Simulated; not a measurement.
# AlN (P6_3mc): Al_i (6-fold void), q = +3, part 2 of 2

Aim: the structure, spin and electronic states of Al_i (6-fold void) in AlN (P6_3mc) with charge +3. The model is a cell of 72 host atoms with 1 Al put in.

Plane-wave PAW DFT, r2SCAN; relaxation and single points of a defect supercell at fixed charge in a uniform background.

So far: Set-up; Geometry, r2SCAN.

## 3. Levels and charges at this geometry

Level of this step: plane-wave PAW DFT, r2SCAN; single point of a charged defect supercell on the structure relaxed with r2SCAN; PAW set soft_1.

Defect states can disperse in a cell of this size, so the energy is taken again at a 2×2×2 shifted mesh, on the relaxed structure. This run also reports how far each state near the gap is spread.

The sampling is now a 2×2×2 shifted mesh.

Input file qp3.point/input.yaml:

```yaml
crystal:
  checkpoint: "../qp3.relax.run"
  host: checkpoint
total_charge: 3
basis:
  ecutwfc: 500
  xc_grid: 2
hamiltonian:
  xc: r2scan
  pseudopotentials: { kind: paw, paw: { folder: soft_1 } }
kpoints:
  mp_grid: { grid: [2, 2, 2], shift: [0.5, 0.5, 0.5] }
scf:
  occupations: { method: fermi_dirac, width: 0.01 }
  max_iter: 80
output:
  forces: true
  eigenvalues: true
  charged_corrections:
    epsilon: [4.49, 4.49, 4.72]
    static_epsilon: [8.15, 8.15, 9.65]
    defect_position: [0.768304, 0.717485, 0.095]
  eigenstates: { localisation: true }
  populations: true
  band_densities: [{ bands: [v1, v1] }, { bands: [c1, c1] }]
  write_density: true
  write_potential: true
  volumetric_format: npy
checkpoint:
  read: "../qp3.relax.run"
  write: "../qp3.point.run"
  compress: false
  write_wavefunctions: false
  write_every: 100000
```

Command:

```
dft run input.yaml --threads 4 --pin off --max-ram 7536MiB --backend cpu --events-out ev --progress --plain --runs-dir out
```

Numbers of over 12 decimals in the logs are rounded to 6 here.

What it wrote:

```text
[...]
crystal.checkpoint: the structure is that of <dir>, a `relax` run, at its step 9: its result, under r2scan at a charge of 3 e; 73 atoms read, 0 with a starting moment; crystal.structure_sha256 for this input is
[...]
Crystal: 73 atoms, lattice volume = 748.907 Å³
Basis set: ecut = 500 eV, 18913 PW (Γ), exchange–correlation on 144×144×150 points (8 copies of the dense FFT grid, shifted against one another)
Bands: 217, of which v1, the nominal top of the filled ones, is band 144 counted from 1 (143 counted from 0)
Symmetry: 1 space group operations
[...]
k-points: 4 of 8 (time reversal used)
[...]
Stability of the state it starts from, as read at its close in the unpolarized treatment: not read negative (Ritz values of 1 − χ₀K, real part plus size of imaginary part, from 0.95 to 1.6, by its mixing steps under no symmetry)
[...]
SCF iter   6: F=-33989.726541 eV  HF=-33989.726541 eV  |F-HF|=1.19e-8  |Δ(HF+E_count)|=   3.60e-7  Δρ=2.80e-6  dr2=4.03e-8  dr2_τ=4.13e-9  ethr=3.47e-11  ⟨swp⟩=10.0  Hψ=5792  notcnv=0
SCF 1 converged in 6 iterations: F = -33989.726541 eV  dr2 = 4.03e-8
[...]
SCF converged after 6 iterations
Free energy (F): -33989.726541 eV
[...]
Internal energy: -33989.726541 eV  (E = F + TS)
E sigma→0 (E₀):  -33989.726541 eV
Fermi energy:    9.654501 eV
[...]
--- Forces (eV/Å), atoms counted from 1 ---
  atom   1  Al     0.01882903    -0.01462717    -0.01873038
  atom   2  Al    -0.02010112     0.00843628    -0.01809802
  [... 33 atoms left out ...]
  atom  36  N      0.00285620     0.01548434    -0.01200103
  [... 2 atoms left out ...]
  atom  39  N      0.03388242    -0.01609623     0.02120063
  [... 7 atoms left out ...]
  atom  47  N      0.06686458    -0.04091800     0.03143202
  [... 12 atoms left out ...]
  atom  60  N     -0.06640845     0.03710872    -0.00301489
  [... 1 atom left out ...]
  atom  62  Al    -0.04320393     0.01972083    -0.00890757
  [... 2 atoms left out ...]
  atom  65  Al     0.00812124    -0.02203649    -0.02659276
  [... 2 atoms left out ...]
  atom  68  N     -0.01452921    -0.01596302    -0.01319013
  [... 1 atom left out ...]
  atom  70  Al    -0.03930010    -0.00725143    -0.01303255
  atom  71  N      0.03532455    -0.01943599     0.02038394
  [... 1 atom left out ...]
  atom  73  Al    -0.01858810     0.01529347     0.01793441
  max |Σ_I F_I| component: 6.50e-2 eV/Å
[...]
F Makov-Payne    = n/a  (the rows are of the electrons' constant alone; dft place-levels tells what screens the charge)
[...]
--- Band table (eV) ---
[...]
[... further k-points left out ...]
--- Löwdin populations: 73 sites ---
  site symbol       q [e]
     0     Al      1.8370
     1     Al      1.8390
  [... 33 atoms left out ...]
    35      N      5.9994
  [... 2 atoms left out ...]
    38      N      6.0071
  [... 7 atoms left out ...]
    46      N      6.0071
  [... 12 atoms left out ...]
    59      N      5.9987
  [... 1 atom left out ...]
    61     Al      1.8355
  [... 2 atoms left out ...]
    64     Al      1.8311
  [... 2 atoms left out ...]
    67      N      5.9993
  [... 1 atom left out ...]
    69     Al      1.8362
    70      N      6.0072
  [... 1 atom left out ...]
    72     Al      1.9253
  spilling = 0.008518 (of n_electrons = 288.000000)
--- Band densities, each state counted as filled ---
  window                                       electrons  max residual (eV)  cut levels
  bands: [v1, v1]                               2.000000             2.7e-9           0
  bands: [c1, c1]                               2.000000             9.5e-5           0
```

Wall time 2.8 min (4 threads of Arm Neoverse N1, shared host); peak memory 3.9 GiB.

Under r2SCAN at a 2×2×2 shifted mesh the largest force component on this structure is 0.07 eV/Å.

From eigenstates.tsv, first k-point; energies on the run's zero. The participation number counts the atoms that a state is spread over, of 73; bands count from 0.

```tsv
spin	band	energy (eV)	occupation	participation	largest share on	share
both	138	6.579	2.00	32.8	N51	0.06
both	139	6.603	2.00	33.1	N67	0.05
both	140	6.727	2.00	41.1	N40	0.05
both	141	6.796	2.00	33.4	N27	0.07
both	142	6.831	2.00	32.1	N19	0.07
both	143	6.930	2.00	36.1	N7	0.05
both	144	12.542	0.00	22.2	Al73	0.16
both	145	12.838	0.00	51.8	Al41	0.04
both	146	12.928	0.00	57.6	Al57	0.03
both	147	13.127	0.00	61.9	Al65	0.03
both	148	13.222	0.00	52.9	Al33	0.06
```

Under r2SCAN at the first k-point of a 2×2×2 shifted mesh, the highest filled state is spread over 36 of 73 atoms, and the lowest empty one, 5.61 eV above it, is spread over 22 of 73 atoms.

Löwdin populations of the atoms near the centre, and their excess over far atoms of the same element, which can also hold differences between inequivalent host sites (the log counts sites from 0):

```tsv
atom	distance from the centre (Å)	electrons	excess
Al73	0.81	1.925	0.090
N68	1.71	5.999	-0.051
N60	1.72	5.999	-0.052
N71	1.74	6.007	-0.044
Al65	2.00	1.831	-0.004
Al70	2.08	1.836	0.001
Al62	2.09	1.835	0.000
N36	2.65	5.999	-0.051
```

Smooth density of the highest filled band in the bc plane at fractional x = 0.768, through the centre, with atoms of Al and N within 0.45 Å of it.

Values in units of 1e-2 Å⁻³, 13 rows by 16 columns, each cell a mean:
```
0.1 0.1 0.0 0.0 0.0 0.0 0.0 0.0 0.0 0.0 0.0 0.1 0.0 0.0 0.0 0.0
0.0 0.1 0.0 0.0 0.0 0.0 0.0 0.0 0.0 0.0 0.0 0.1 0.1 0.0 0.0 0.0
0.0 0.0 0.2 0.5 0.3 0.1 0.0 0.1 0.2 0.2 0.1 0.0 0.0 0.2 0.3 0.1
0.0 0.1 0.8 3.4 1.7 0.2 0.0 0.2 1.0 1.2 0.2 0.0 0.1 0.7 1.7 0.4
0.0 0.1 0.8 3.8 1.6 0.2 0.0 0.2 0.9 0.9 0.1 0.0 0.1 0.6 1.5 0.4
0.0 0.0 0.2 0.6 0.4 0.1 0.0 0.0 0.1 0.1 0.0 0.0 0.0 0.1 0.2 0.1
0.2 0.2 0.1 0.0 0.0 0.1 0.1 0.1 0.0 0.0 0.0 0.1 0.1 0.0 0.0 0.1
0.1 0.2 0.1 0.0 0.0 0.1 0.1 0.1 0.0 0.0 0.0 0.1 0.1 0.0 0.0 0.0
0.1 0.1 0.0 0.1 0.1 0.0 0.1 0.0 0.0 0.0 0.0 0.0 0.0 0.0 0.0 0.0
0.0 0.0 0.5 2.0 0.9 0.1 0.0 0.0 0.3 0.4 0.1 0.0 0.1 0.4 0.5 0.1
0.0 0.0 0.5 3.4 1.2 0.1 0.0 0.1 0.6 0.8 0.1 0.0 0.1 0.6 1.1 0.1
0.0 0.0 0.4 1.7 0.8 0.1 0.0 0.0 0.3 0.4 0.1 0.0 0.1 0.4 0.5 0.1
0.1 0.1 0.0 0.1 0.1 0.0 0.0 0.0 0.0 0.0 0.0 0.1 0.1 0.0 0.0 0.0
```
Columns run along b (9.3 Å), rows up along c (10.0 Å). Atoms in or near the plane, at fractional coordinates: Al at (0.22, 0.50), N at (0.22, 0.19), Al at (0.22, 0.00), N at (0.22, 0.69), Al at (0.56, 0.50), N at (0.56, 0.18), Al at (0.54, 0.98), N at (0.56, 0.70), Al at (0.89, 0.50), N at (0.88, 0.18), Al at (0.91, 0.98), N at (0.89, 0.70).

Smooth density of the lowest empty band in the bc plane at fractional x = 0.768, through the centre, with atoms of Al and N within 0.45 Å of it.

Ten steps, logarithmic in the rise over the least value, from '0' (0.000 Å⁻³) to '9' (0.054 Å⁻³), each cell a mean:
```
10111001111222245555553111
00012221000123444222112211
11122222111124554433222221
22222222222223344433221111
22221111222211122333211001
12211221122102331122112310
01003553011025652011024541
00014553000024552000024541
01002442001012331111112320
11110111111111112222110000
11221001111111112322210001
00111001110010012221110000
00010000000000111100000000
00001111000012221000012221
11011111111233332222223332
43321112234444333444433444
55431002345555323555422355
65432332355655423566533455
44324663234446765455467754
23214664123236886233378862
33322442233346764566557764
44432112344454347888874345
44432013444554368999986345
32232002333443368899986334
```
Columns run along b (9.3 Å), rows up along c (10.0 Å). Atoms in or near the plane, at fractional coordinates: Al at (0.22, 0.50), N at (0.22, 0.19), Al at (0.22, 0.00), N at (0.22, 0.69), Al at (0.56, 0.50), N at (0.56, 0.18), Al at (0.54, 0.98), N at (0.56, 0.70), Al at (0.89, 0.50), N at (0.88, 0.18), Al at (0.91, 0.98), N at (0.89, 0.70).

Valence density in the bc plane at fractional x = 0.768, through the centre, with atoms of Al and N within 0.45 Å of it. It is the smooth field of the valence electrons, not physical close to the nuclei.

Ten even steps from '0' (0.1 e/Å³) to '9' (3.4 e/Å³), each cell a mean:
```
00000000000000000111100000
00000000000000000011000000
00000000000000000000000000
00000000000000000000000000
00000000000000000000000000
00001221000012431000013321
00014874100027973100138962
00015995100027983000138962
00013652000013531000014531
00001211000001110000001110
00000000000000000000000000
00000000000000000000000000
00000000001000000000000000
01000000001000000000000000
00000000000000000000000000
00000000000000000000000000
00000000000000000000000000
00001321000001221000012210
00014884100015873100147741
00015994100026994100159951
00013552000013663100136631
00001111000001211000012110
00000000000000000000000000
00000000000000000011000000
```
Columns run along b (9.3 Å), rows up along c (10.0 Å). Atoms in or near the plane, at fractional coordinates: Al at (0.22, 0.50), N at (0.22, 0.19), Al at (0.22, 0.00), N at (0.22, 0.69), Al at (0.56, 0.50), N at (0.56, 0.18), Al at (0.54, 0.98), N at (0.56, 0.70), Al at (0.89, 0.50), N at (0.88, 0.18), Al at (0.91, 0.98), N at (0.89, 0.70).

From the caveats of place-levels on the r2SCAN run of this state at a 2×2×2 shifted mesh, each cut to its opening words:

- charge +3: it parts from the run at its places by a charge that spreads by about 2.4 Å along one vector (1.4 Å or more is wide), by its potential at epsilon [4.49, 4.49, [...]
- charge +3: its alignment with the host at atomic sites is doubtful: the mean over the far sites moves by -0.0763 eV from their farther parts to their nearer, more than [...]
- charge +3: the far atoms show a dipole or second moment of the defect's charge, for which the correction takes or leaves out 0.075 eV: further moments aren't read, and [...]
- charge +3: its displacements don't fall off away from the defect: farther atoms stand 0.035 Å off the host's places

## 4. Results

| Item | Value |
| --- | --- |
| charge | +3 |
| total moment | none, the run has no spin polarisation |
| energy gained in the first finished relaxation of this state as set up | 15.54 eV, from the start as set up |
| largest displacement from the places given at the start | 0.81 Å |
| neighbours of Al73 | N 1.89, N 1.89, N 1.89, N 2.29, N 2.29, N 2.31, Al 2.33, Al 2.33, Al 2.33 Å |
| highest filled state at the first k-point | spread over 36 of 73 atoms |
| lowest empty state at the first k-point | 5.61 eV above it, spread over 22 of 73 atoms |

**Reading.** At charge +3 the cell relaxes by 15.54 eV from its start (a figure that depends in part on that start) in its first finished relaxation; after the last one (r2SCAN) atoms stand up to 0.81 Å from the places given at the start; at the first k-point the highest filled state is spread over 36 of 73 atoms and the lowest empty one lies 5.61 eV above it. place-levels (r2SCAN) holds charge +3 at 0 μB, and puts (+3/+2) at 2.97 eV above the valence top, with a gap of 4.88 eV. The energy fell by 15.540 eV from the randomly displaced start; against the sites as typed, Al73 ends farthest off, by 0.81 Å, once the mean shift is taken out. Al73 ends 0.81 Å from where it was put, so the defect's name tells the start alone. Against a neutral run at the same places, place-levels reads the difference in charge as wide (2.43 Å where it is widest against the cell, wide from 1.40 Å); the carrier so read can be that of either run. Limits: r2SCAN makes the gap too small and tends to spread out bound carriers.

[Logs are printed without paths, hosts, clocks, repeated set-up lines and the standing remarks that a program may print on its own settings, such as how far it seeks lower states.]

[Hosts, paths, dates, database ids (printed as entryN), source tags and the programs' standing remarks are cut or masked in the printed files.]

[A defect's name tells the site on which it was built; relaxed atoms can leave that site.]

[For some hosts the program warned that the k-mesh of the response run may be too coarse for force constants and the static dielectric constant; such warnings are not shown here.]
